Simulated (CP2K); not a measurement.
# Near-edge X-ray absorption of carbon dioxide by TDDFT, part 2 of 2

Wanted: line positions and strengths at the O K edge of carbon dioxide. Measured (photoion yield, calibrated to He-like N K-epsilon, reported in A new benchmark of soft X-ray transition energies of Ne, CO2, and SF6: paving a pathway towards ppm accuracy, pmc:8888507, 2022): O 1s → π* at 535.334 eV.

CP2K 2026.2; core excitations of carbon dioxide by linear-response TDDFT with core-valence separation.

So far. Step 5 (Another functional, O K edge): Against PBEh(45%) in aug-cc-pVTZ, the leading line moves by +2.51 eV, to 533.06 eV; the strength of O1's goes from 0.0724 to 0.0770. Step 6 (Another functional, O K edge): For O1 the rule picks another line of the list in the two runs, so no shift is given.

**7. Another functional, O K edge**

Level of this step: core excitations by linear-response TDDFT with core-valence separation, all-electron GAPW, PBE0 (CP2K).

Changed: functional from PBEh(45%) to PBE0.

run.inp

```
&GLOBAL
  PROJECT mol
  RUN_TYPE ENERGY
  PRINT_LEVEL LOW
&END GLOBAL
&FORCE_EVAL
  &DFT
    BASIS_SET_FILE_NAME EMSL_BASIS_SETS
    POTENTIAL_FILE_NAME POTENTIAL
    AUTO_BASIS RI_XAS MEDIUM
    CHARGE 0
    &MGRID
      CUTOFF 300
      REL_CUTOFF 50
      NGRIDS 5
    &END MGRID
    &QS
      METHOD GAPW
    &END QS
    &POISSON
      PERIODIC NONE
      PSOLVER WAVELET
    &END POISSON
    &SCF
      SCF_GUESS ATOMIC
      EPS_SCF 1.0E-07
      MAX_SCF 60
    &END SCF
    &XC
      &XC_FUNCTIONAL
        &HYB_GGA_XC_PBEH
        &END HYB_GGA_XC_PBEH
      &END XC_FUNCTIONAL
      &HF
        FRACTION 0.25
        &MEMORY
          MAX_MEMORY 3600
        &END MEMORY
      &END HF
    &END XC
    &XAS_TDP
      &DONOR_STATES
        DEFINE_EXCITED BY_INDEX
        ATOM_LIST 1
        STATE_TYPES 1s
        N_SEARCH 3
        LOCALIZE
      &END DONOR_STATES
      TAMM_DANCOFF T
      N_EXCITED 30
      GRID O 150 200
      &KERNEL
        RI_REGION 3
        &XC_FUNCTIONAL
          &HYB_GGA_XC_PBEH
          &END HYB_GGA_XC_PBEH
        &END XC_FUNCTIONAL
        &EXACT_EXCHANGE
          FRACTION 0.25
        &END EXACT_EXCHANGE
      &END KERNEL
    &END XAS_TDP
    &LOCALIZE
    &END LOCALIZE
  &END DFT
  &SUBSYS
    &CELL
      ABC 11 11 11
      PERIODIC NONE
    &END CELL
    &TOPOLOGY
      &CENTER_COORDINATES
      &END CENTER_COORDINATES
    &END TOPOLOGY
    &COORD
      O    -1.175469    0.090756    0.000000
      C    -0.000000    0.000005   -0.000000
      O     1.175469   -0.090761    0.000000
    &END COORD
    &KIND O
      BASIS_SET aug-cc-pVTZ
      POTENTIAL ALL
    &END KIND
    &KIND C
      BASIS_SET aug-cc-pVTZ
      POTENTIAL ALL
    &END KIND
  &END SUBSYS
&END FORCE_EVAL
```

On the command line:

```console
> OMP_NUM_THREADS=2 cp2k.psmp -i run.inp -o run.out
```

Numbers of over 12 decimals in the logs are rounded to 6 here.

The log of the run:

```text
 [... SCF ...]
 Total energy:                                              -188.457865
 [...]
  # Start of calculations for donor state of type 1s for atom   1 of kind O
    The following localized MO(s) have been associated with the donor state(s)
    based on the overlap with the components of a minimal STO basis:
                                             Spin   MO index     overlap(sum)
                                                1          1          1.00138
    The next best overlap for spin 1 is 0.00000 for MO with index    1
    Mulliken population analysis retricted to the associated MO(s) yields:
                                                  Spin  MO index     charge
                                                     1         1      1.002
    Calculations done:
    First singlet XAS excitation energy (eV):                522.536814
  !===========================================================================!
  !     End of TDDFPT driven X-rays absorption spectroscopy calculations      !
  !===========================================================================!
 ENERGY| Total FORCE_EVAL ( QS ) energy [hartree]           -188.457865
```

It took 31 s on 2 threads of Arm Neoverse V1, shared host; peak memory 1.4 GiB.

Against PBEh(45%) in aug-cc-pVTZ, the leading line moves by -8.01 eV, to 522.54 eV; the strength of O1's goes from 0.0724 to 0.0597. The next line of O1 over the strength cut lies 0.59 eV higher, against 1.29.

**8. Another basis, O K edge**

Changed: basis from aug-cc-pVTZ to aug-cc-pVDZ.

run.inp

```
&GLOBAL
  PROJECT mol
  RUN_TYPE ENERGY
  PRINT_LEVEL LOW
&END GLOBAL
&FORCE_EVAL
  &DFT
    BASIS_SET_FILE_NAME EMSL_BASIS_SETS
    POTENTIAL_FILE_NAME POTENTIAL
    AUTO_BASIS RI_XAS MEDIUM
    CHARGE 0
    &MGRID
      CUTOFF 300
      REL_CUTOFF 50
      NGRIDS 5
    &END MGRID
    &QS
      METHOD GAPW
    &END QS
    &POISSON
      PERIODIC NONE
      PSOLVER WAVELET
    &END POISSON
    &SCF
      SCF_GUESS ATOMIC
      EPS_SCF 1.0E-07
      MAX_SCF 60
    &END SCF
    &XC
      &XC_FUNCTIONAL
        &HYB_GGA_XC_PBEH
          _BETA 0.45
        &END HYB_GGA_XC_PBEH
      &END XC_FUNCTIONAL
      &HF
        FRACTION 0.45
        &MEMORY
          MAX_MEMORY 3600
        &END MEMORY
      &END HF
    &END XC
    &XAS_TDP
      &DONOR_STATES
        DEFINE_EXCITED BY_INDEX
        ATOM_LIST 1
        STATE_TYPES 1s
        N_SEARCH 3
        LOCALIZE
      &END DONOR_STATES
      TAMM_DANCOFF T
      N_EXCITED 30
      GRID O 150 200
      &KERNEL
        RI_REGION 3
        &XC_FUNCTIONAL
          &HYB_GGA_XC_PBEH
            _BETA 0.45
          &END HYB_GGA_XC_PBEH
        &END XC_FUNCTIONAL
        &EXACT_EXCHANGE
          FRACTION 0.45
        &END EXACT_EXCHANGE
      &END KERNEL
    &END XAS_TDP
    &LOCALIZE
    &END LOCALIZE
  &END DFT
  &SUBSYS
    &CELL
      ABC 11 11 11
      PERIODIC NONE
    &END CELL
    &TOPOLOGY
      &CENTER_COORDINATES
      &END CENTER_COORDINATES
    &END TOPOLOGY
    &COORD
      O    -1.175469    0.090756    0.000000
      C    -0.000000    0.000005   -0.000000
      O     1.175469   -0.090761    0.000000
    &END COORD
    &KIND O
      BASIS_SET aug-cc-pVDZ
      POTENTIAL ALL
    &END KIND
    &KIND C
      BASIS_SET aug-cc-pVDZ
      POTENTIAL ALL
    &END KIND
  &END SUBSYS
&END FORCE_EVAL
```

The log of the run:

```text
 [... SCF ...]
 Total energy:                                              -188.406312
 [...]
  # Start of calculations for donor state of type 1s for atom   1 of kind O
    The following localized MO(s) have been associated with the donor state(s)
    based on the overlap with the components of a minimal STO basis:
                                             Spin   MO index     overlap(sum)
                                                1          1          0.99763
    The next best overlap for spin 1 is 0.00000 for MO with index    1
    Mulliken population analysis retricted to the associated MO(s) yields:
                                                  Spin  MO index     charge
                                                     1         1      0.998
    Calculations done:
    First singlet XAS excitation energy (eV):                530.914112
  !===========================================================================!
  !     End of TDDFPT driven X-rays absorption spectroscopy calculations      !
  !===========================================================================!
 ENERGY| Total FORCE_EVAL ( QS ) energy [hartree]           -188.406312
```

Wall time 20 s (2 threads); peak memory 1 GiB.

Against PBEh(45%) in aug-cc-pVTZ, the leading line moves by +0.36 eV, to 530.91 eV.

```tsv
atom	energy (eV)	states	strength, one atom
O1 (bonded to C), 2 alike	530.91	2	0.0700
	532.24	1	0.0126
	535.03	1	0.0103
	535.17	2	0.0016
```

**9. Another basis, O K edge**

Changed: basis from aug-cc-pVTZ to pc-2.

run.inp

```
&GLOBAL
  PROJECT mol
  RUN_TYPE ENERGY
  PRINT_LEVEL LOW
&END GLOBAL
&FORCE_EVAL
  &DFT
    BASIS_SET_FILE_NAME EMSL_BASIS_SETS
    POTENTIAL_FILE_NAME POTENTIAL
    AUTO_BASIS RI_XAS MEDIUM
    CHARGE 0
    &MGRID
      CUTOFF 300
      REL_CUTOFF 50
      NGRIDS 5
    &END MGRID
    &QS
      METHOD GAPW
    &END QS
    &POISSON
      PERIODIC NONE
      PSOLVER WAVELET
    &END POISSON
    &SCF
      SCF_GUESS ATOMIC
      EPS_SCF 1.0E-07
      MAX_SCF 60
    &END SCF
    &XC
      &XC_FUNCTIONAL
        &HYB_GGA_XC_PBEH
          _BETA 0.45
        &END HYB_GGA_XC_PBEH
      &END XC_FUNCTIONAL
      &HF
        FRACTION 0.45
        &MEMORY
          MAX_MEMORY 3600
        &END MEMORY
      &END HF
    &END XC
    &XAS_TDP
      &DONOR_STATES
        DEFINE_EXCITED BY_INDEX
        ATOM_LIST 1
        STATE_TYPES 1s
        N_SEARCH 3
        LOCALIZE
      &END DONOR_STATES
      TAMM_DANCOFF T
      N_EXCITED 30
      GRID O 150 200
      &KERNEL
        RI_REGION 3
        &XC_FUNCTIONAL
          &HYB_GGA_XC_PBEH
            _BETA 0.45
          &END HYB_GGA_XC_PBEH
        &END XC_FUNCTIONAL
        &EXACT_EXCHANGE
          FRACTION 0.45
        &END EXACT_EXCHANGE
      &END KERNEL
    &END XAS_TDP
    &LOCALIZE
    &END LOCALIZE
  &END DFT
  &SUBSYS
    &CELL
      ABC 11 11 11
      PERIODIC NONE
    &END CELL
    &TOPOLOGY
      &CENTER_COORDINATES
      &END CENTER_COORDINATES
    &END TOPOLOGY
    &COORD
      O    -1.175469    0.090756    0.000000
      C    -0.000000    0.000005   -0.000000
      O     1.175469   -0.090761    0.000000
    &END COORD
    &KIND O
      BASIS_SET pc-2
      POTENTIAL ALL
    &END KIND
    &KIND C
      BASIS_SET pc-2
      POTENTIAL ALL
    &END KIND
  &END SUBSYS
&END FORCE_EVAL
```

The log of the run:

```text
 [... SCF ...]
 Total energy:                                              -188.456079
 [...]
  # Start of calculations for donor state of type 1s for atom   1 of kind O
    The following localized MO(s) have been associated with the donor state(s)
    based on the overlap with the components of a minimal STO basis:
                                             Spin   MO index     overlap(sum)
                                                1          1          0.99903
    The next best overlap for spin 1 is 0.00000 for MO with index    1
    Mulliken population analysis retricted to the associated MO(s) yields:
                                                  Spin  MO index     charge
                                                     1         1      0.999
    Calculations done:
    First singlet XAS excitation energy (eV):                530.376635
  !===========================================================================!
  !     End of TDDFPT driven X-rays absorption spectroscopy calculations      !
  !===========================================================================!
 ENERGY| Total FORCE_EVAL ( QS ) energy [hartree]           -188.456079
```

Wall time 20 s (2 threads); peak memory 1.1 GiB.

Against PBEh(45%) in aug-cc-pVTZ, the leading line moves by -0.17 eV, to 530.38 eV. The next line of O1 over the strength cut lies 1.68 eV higher, against 1.29.

```tsv
atom	energy (eV)	states	strength, one atom
O1 (bonded to C), 2 alike	530.38	2	0.0733
	532.06	1	0.0194
	536.66	1	0.0121
	536.72	2	0.0037
```

**10. Full TDDFT, O K edge**

Changed: the Tamm–Dancoff approximation dropped. The orbitals of the earlier run with this functional and basis are copied in, so most of the SCF is skipped.

run.inp

```
&GLOBAL
  PROJECT mol
  RUN_TYPE ENERGY
  PRINT_LEVEL LOW
&END GLOBAL
&FORCE_EVAL
  &DFT
    BASIS_SET_FILE_NAME EMSL_BASIS_SETS
    POTENTIAL_FILE_NAME POTENTIAL
    AUTO_BASIS RI_XAS MEDIUM
    CHARGE 0
    &MGRID
      CUTOFF 300
      REL_CUTOFF 50
      NGRIDS 5
    &END MGRID
    &QS
      METHOD GAPW
    &END QS
    &POISSON
      PERIODIC NONE
      PSOLVER WAVELET
    &END POISSON
    &SCF
      SCF_GUESS RESTART
      EPS_SCF 1.0E-07
      MAX_SCF 60
    &END SCF
    &XC
      &XC_FUNCTIONAL
        &HYB_GGA_XC_PBEH
          _BETA 0.45
        &END HYB_GGA_XC_PBEH
      &END XC_FUNCTIONAL
      &HF
        FRACTION 0.45
        &MEMORY
          MAX_MEMORY 3600
        &END MEMORY
      &END HF
    &END XC
    &XAS_TDP
      &DONOR_STATES
        DEFINE_EXCITED BY_INDEX
        ATOM_LIST 1
        STATE_TYPES 1s
        N_SEARCH 3
        LOCALIZE
      &END DONOR_STATES
      TAMM_DANCOFF F
      N_EXCITED 30
      GRID O 150 200
      &KERNEL
        RI_REGION 3
        &XC_FUNCTIONAL
          &HYB_GGA_XC_PBEH
            _BETA 0.45
          &END HYB_GGA_XC_PBEH
        &END XC_FUNCTIONAL
        &EXACT_EXCHANGE
          FRACTION 0.45
        &END EXACT_EXCHANGE
      &END KERNEL
    &END XAS_TDP
    &LOCALIZE
    &END LOCALIZE
  &END DFT
  &SUBSYS
    &CELL
      ABC 11 11 11
      PERIODIC NONE
    &END CELL
    &TOPOLOGY
      &CENTER_COORDINATES
      &END CENTER_COORDINATES
    &END TOPOLOGY
    &COORD
      O    -1.175469    0.090756    0.000000
      C    -0.000000    0.000005   -0.000000
      O     1.175469   -0.090761    0.000000
    &END COORD
    &KIND O
      BASIS_SET aug-cc-pVTZ
      POTENTIAL ALL
    &END KIND
    &KIND C
      BASIS_SET aug-cc-pVTZ
      POTENTIAL ALL
    &END KIND
  &END SUBSYS
&END FORCE_EVAL
```

The log of the run:

```text
 [... SCF ...]
 Total energy:                                              -188.450325
 [...]
  # Start of calculations for donor state of type 1s for atom   1 of kind O
    The following localized MO(s) have been associated with the donor state(s)
    based on the overlap with the components of a minimal STO basis:
                                             Spin   MO index     overlap(sum)
                                                1          1          1.00070
    The next best overlap for spin 1 is 0.00000 for MO with index    1
    Mulliken population analysis retricted to the associated MO(s) yields:
                                                  Spin  MO index     charge
                                                     1         1      1.001
    Calculations done:
    First singlet XAS excitation energy (eV):                530.548091
  !===========================================================================!
  !     End of TDDFPT driven X-rays absorption spectroscopy calculations      !
  !===========================================================================!
 ENERGY| Total FORCE_EVAL ( QS ) energy [hartree]           -188.450325
```

Run time: 13 s. Hardware: 2 threads; peak memory 1.4 GiB; 22 s of CPU time.

Against PBEh(45%) in aug-cc-pVTZ, the leading lines stay where they were.

**11. The O K edge level by level**

```tsv
level	exact exchange (%)	O1 (eV)
PBE	0	512.35*
PBE0	25	522.54
PBEh(45%)	45	530.55
BHandHLYP	50	533.06
PBEh(45%) + GW2X	45	533.85
```

Leading lines; a star marks one with a weaker line over the strength cut below it.

**12. Against the measurement, O K edge**

Computed minus measured (eV); the lines are matched by atom and order, which is our assignment:

```tsv
level	O 1s → π*, 535.334 eV
PBE	-22.98
PBE0	-12.79
PBEh(45%)	-4.78
BHandHLYP	-2.27
PBEh(45%) + GW2X	-1.48
PBEh(45%), aug-cc-pVDZ	-4.42
PBEh(45%), pc-2	-4.95
PBEh(45%), full TDDFT	-4.78
```

**13. Summary of results**

| Quantity | Value |
| --- | --- |
| O 1s ionisation energy, PBEh(45%) + GW2X | O1 538.50 eV |
| O K edge, leading lines, PBEh(45%) + GW2X | O1 533.85 eV |

Against the measurement, PBEh(45%) + GW2X comes nearest (1.48 eV off). One molecule doesn't rank the functionals. Lines are vertical, at one geometry, with no vibrational structure. GW2X ionisation energies and lines can be off by 1 to 2 eV either way, and a good line position may hide errors that cancel. These values hold no scalar relativity, about 0.4 eV for O 1s. Rydberg lines, and the discretised continuum above threshold, depend on the basis and the box.

[Banner, clock and machine lines of the logs are left out without a mark of their own.]

[Logs are printed without paths, hosts, clocks, repeated set-up lines and the standing remarks that a program may print on its own settings, such as how far it seeks lower states.]

[Hosts, paths, dates, database ids (printed as entryN), source tags and the programs' standing remarks are cut or masked in the printed files.]
